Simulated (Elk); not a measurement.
## Cost against accuracy in the optics of Ba2HN

How far do the settings move the optical read-outs of Ba2HN?

Main program and level: Elk 11.2.3 (patched build); DFT, PBE, all-electron APW+lo, Dirac cores, scalar-relativistic bands, independent-particle optical response without local fields.

### 1. Starting point

It takes space group R-3m (No. 166, trigonal). The conventional cell has a = 4.026 Å, b = 4.026 Å, c = 20.493 Å, α = 90.00°, β = 90.00°, γ = 120.00°. Nearest to Ba lie 3 N at 2.77 Å and 3 H at 3.01 Å. Nearest to N lie 6 Ba at 2.77 Å. Nearest to H lie 6 Ba at 3.01 Å. Farther neighbours and most contacts between anions are not listed.

### 2. Ground state

First the ground state: is it a metal or has it a gap?

This step: DFT, PBE, all-electron APW+lo, Dirac cores, scalar-relativistic bands, ground state (Elk 11.2.3 (patched build)).

Input file elk.in:

```
tasks
  0
  120

xctype
  20

nempty
  14

lorbcnd
  .true.

rgkmax
  7.0

swidth
  0.0018375

maxscl
  100

epsengy
  1e-05

sppath
  './'

avec
  3.804018688906 2.196251214043 12.908719157319
  -3.804018688906 2.196251214043 12.908719157319
  0.000000000000 -4.392502428085 12.908719157319

atoms
  3
  'Ba.in'
  2
  0.759960000000 0.759960000000 0.759960000000   0.000 0.000 0.000
  0.240040000000 0.240040000000 0.240040000000   0.000 0.000 0.000
  'N.in'
  1
  0.500000000000 0.500000000000 0.500000000000   0.000 0.000 0.000
  'H.in'
  1
  0.000000000000 0.000000000000 0.000000000000   0.000 0.000 0.000

ngridk
  9 9 9
```

On the command line:

```console
OMP_NUM_THREADS=4 elk
```

Numbers of over 12 decimals in the logs are rounded to 6 here.

The program printed:

```text
┌─────────────────────────┐
│ Elk code version 11.2.3 │
└─────────────────────────┘

All units are atomic (Hartree, Bohr, etc.)

┌─────────────────────────────────────────────────┐
│ Ground-state run starting from atomic densities │
└─────────────────────────────────────────────────┘

Lattice vectors :
   3.804018689       2.196251214       12.90871916
  -3.804018689       2.196251214       12.90871916
   0.000000000      -4.392502428       12.90871916

Reciprocal lattice vectors :
  0.8258615192      0.4768113704      0.1622465465
[...]
muffin-tins (core leakage)
  species : 1 (Ba)
[...]
atom 2                    :    53.76984206     (  0.5087367072E-05)
  species : 2 (N)
   atom 1                    :    6.316895459     ( -0.8415021391E-07)
  species : 3 (H)
   atom 1                    :   0.7234623650     (   0.000000000    )
 total in muffin-tins        :    114.5800419
 total calculated charge     :    119.9993327
 total charge                :    120.0000000
 error                       :   0.6673046869E-03

┌──────────────────────────────┐
│ Self-consistent loop stopped │
└──────────────────────────────┘

Wrote STATE.OUT
[key lines of the parts left out:]
total energy                :     -16334.155229968
```

Run time: 91 s. Hardware: 4 threads of Arm Neoverse V2, shared host; peak memory 0.3 GiB.

This step gave:

| Quantity | Value |
| --- | --- |
| total energy | -16334 Ha |
| Fermi energy | 6.548 eV |
| DOS at the Fermi level | 3.22e-5 states/eV/cell |
| gap on the k-mesh | 1.175 eV |
| direct gap on the mesh | 1.367 eV |

There is a gap, 1.18 eV on this mesh (points off the mesh can give less), so no carriers' term is needed.

### 3. Independent particles

The spectrum is a sum over vertical transitions between filled and empty bands at the fixed density, so many empty bands are needed.

This step: DFT, PBE, all-electron APW+lo, Dirac cores, scalar-relativistic bands, independent-particle optical response without local fields (Elk 11.2.3 (patched build)).

Changes to elk.in since step 2:

```diff
@@ -1,4 +1,7 @@
 tasks
-  0
-  120
+  121
+
+optcomp
+  1 1
+  3 3
 
@@ -17,9 +20,7 @@
 swidth
-  0.0018375
+  0.0036749
 
-maxscl
-  100
-
-epsengy
-  1e-05
+wplot
+  400 100 0
+  0.0 0.80849
```

On the command line:

```console
OMP_NUM_THREADS=4 elk
```

The program printed:

```text
┌─────────────────────────────────┐
│ Elk code version 11.2.3 started │
└─────────────────────────────────┘

Info(readinput): the functional depends on the density's gradient
 muffin-tin radial points multiplied by    2.00000
 (not where nrmtscf is given)

┌────────────────────┐
│ Current task : 121 │
└────────────────────┘

Info(findsymcrys): atomic basis shift (lattice) :
  0.5000000000      0.5000000000      0.5000000000
See GEOMETRY.OUT for new atomic positions

Info(dielectric):
 dielectric tensor written to EPSILON_ij.OUT
 optical conductivity written to SIGMA_ij.OUT
 for components
  i = 1, j = 1
  i = 3, j = 3

┌──────────────────┐
│ Elk code stopped │
└──────────────────┘
```

Run time: 6.9 s. Hardware: 4 threads; peak memory 0.07 GiB; 27 s of CPU time.

Numbers from this step:

| Property | Result |
| --- | --- |
| electronic dielectric constant ε∞, mean over x, y and z (by symmetry where fewer were run) | 7.138 |
| main peak of Im epsilon, first axis | 3.107 eV |

The Im ε has structure finer than the step of the table below, so its rows give means over 1 eV, whole bins alone (the curve runs from 0 to 21.9 eV). Peaks (eV: height): E ∥ x 3.1: 6.80, 4.9: 6.12, 13.8: 2.99, 15.2: 2.57; E ∥ z 2.5: 10.4, 3.2: 7.56, 6.3: 5.45, 14.2: 3.01.

Values under the direct gap are tails of Lorentzian lines. The Im ε by photon energy; means over each step:

| photon energy (eV) | E ∥ x | E ∥ z |
| --- | --- | --- |
| 1 | 0.291 | 0.295 |
| 2 | 3.84 | 4.66 |
| 3 | 6.15 | 6.65 |
| 4 | 5.04 | 3.28 |
| 5 | 5.41 | 3.50 |
| 6 | 3.98 | 4.99 |
| 7 | 3.07 | 4.81 |
| 8 | 2.63 | 2.65 |
| 9 | 1.52 | 1.19 |
| 10 | 1.29 | 1.03 |
| 11 | 1.04 | 0.698 |
| 12 | 0.730 | 0.572 |
| 13 | 1.10 | 0.925 |
| 14 | 2.44 | 2.45 |
| 15 | 2.18 | 2.15 |
| 16 | 2.25 | 2.37 |
| 17 | 1.96 | 2.22 |
| 18 | 1.92 | 2.11 |
| 19 | 2.05 | 2.33 |
| 20 | 1.43 | 1.47 |
| 21 | 0.922 | 0.725 |

### 4. RPA with local fields

The induced potential is part of this response.

This step: DFT, PBE, all-electron APW+lo, Dirac cores, scalar-relativistic bands, RPA, optical limit (Elk 11.2.3 (patched build)).

Changes to elk.in since step 3:

```diff
@@ -1,3 +1,9 @@
 tasks
-  121
+  320
+
+fxctype
+  1
+
+gmaxrf
+  2.2
```

On the command line:

```console
OMP_NUM_THREADS=4 elk
```

The program printed:

```text
┌─────────────────────────────────┐
│ Elk code version 11.2.3 started │
└─────────────────────────────────┘

Info(readinput): the functional depends on the density's gradient
 muffin-tin radial points multiplied by    2.00000
 (not where nrmtscf is given)

┌────────────────────┐
│ Current task : 320 │
└────────────────────┘

Info(findsymcrys): atomic basis shift (lattice) :
  0.5000000000      0.5000000000      0.5000000000
See GEOMETRY.OUT for new atomic positions
```

Elapsed: 18 min, on 4 threads; peak memory 0.29 GiB.

The run was cut off at its time limit.

### 5. ALDA kernel

ALDA on top of RPA lets exchange and correlation respond too.

This step: DFT, PBE, all-electron APW+lo, Dirac cores, scalar-relativistic bands, linear-response TDDFT with the ALDA kernel, optical limit (Elk 11.2.3 (patched build)).

Changes to elk.in since step 4:

```diff
@@ -4,3 +4,3 @@
 fxctype
-  1
+  3
```

On the command line:

```console
OMP_NUM_THREADS=4 elk
```

The program printed:

```text
┌─────────────────────────────────┐
│ Elk code version 11.2.3 started │
└─────────────────────────────────┘

Info(readinput): the functional depends on the density's gradient
 muffin-tin radial points multiplied by    2.00000
 (not where nrmtscf is given)

Info(elk): several copies of Elk may be running in this path
(this could be intentional, or result from a previous crash,
 or arise from an incorrect MPI compilation)

┌────────────────────┐
│ Current task : 320 │
└────────────────────┘

Info(findsymcrys): atomic basis shift (lattice) :
  0.5000000000      0.5000000000      0.5000000000
See GEOMETRY.OUT for new atomic positions
```

Wall time 18 min (4 threads); peak memory 0.29 GiB.

The run was cut off at its time limit.

### 6. Loss at finite momentum

At finite momentum transfer the loss function −Im 1/ε shows plasmons and single-particle transitions.

This step: DFT, PBE, all-electron APW+lo, Dirac cores, scalar-relativistic bands, RPA, finite momentum transfer (Elk 11.2.3 (patched build)).

Changes to elk.in since step 5:

```diff
@@ -4,3 +4,3 @@
 fxctype
-  3
+  1
 
@@ -9,5 +9,4 @@
 
-optcomp
-  1 1
-  3 3
+vecql
+  0.222222222222 0.000000000000 0.000000000000
 
@@ -30,3 +29,3 @@
   400 100 0
-  0.0 0.80849
+  0.0 1.10248
```

On the command line:

```console
OMP_NUM_THREADS=4 elk
```

The program printed:

```text
┌─────────────────────────────────┐
│ Elk code version 11.2.3 started │
└─────────────────────────────────┘

Info(readinput): the functional depends on the density's gradient
 muffin-tin radial points multiplied by    2.00000
 (not where nrmtscf is given)

Info(elk): several copies of Elk may be running in this path
(this could be intentional, or result from a previous crash,
 or arise from an incorrect MPI compilation)

┌────────────────────┐
│ Current task : 320 │
└────────────────────┘

Info(findsymcrys): atomic basis shift (lattice) :
  0.5000000000      0.5000000000      0.5000000000
See GEOMETRY.OUT for new atomic positions
```

Run time: 18 min. Hardware: 4 threads; peak memory 0.29 GiB.

The run was cut off at its time limit.

### 7. Outcome

| Item | Value |
| --- | --- |
| electronic dielectric constant ε∞, mean over x, y and z (by symmetry where fewer were run) (independent particles) | 7.14 |
| main peak of Im epsilon, first axis | 3.11 eV |

In words: On the mesh the gap is 1.18 eV and the least direct gap 1.37 eV, so on this mesh the band edges lie at different points. Excitons and phonon-assisted transitions are missing, and so are local fields; PBE gaps are as a rule too small, which pulls the onset down and ε∞ up. Spin-orbit coupling is left out although heavy atoms are present. The sum runs over mesh points, so small or evenly spaced maxima can still be ripples of the mesh. Besides steps told in other documents, this task had 3 steps that ran out of time; those not told in a step above aren't shown.

[Machine, clock and banner lines and Python warnings are left out of the logs.]

[Logs are printed without paths, hosts, clocks, repeated set-up lines and the standing remarks that a program may print on its own settings, such as how far it seeks lower states.]

[Hosts, paths, dates, database ids (printed as entryN), source tags and the programs' standing remarks are cut or masked in the printed files.]
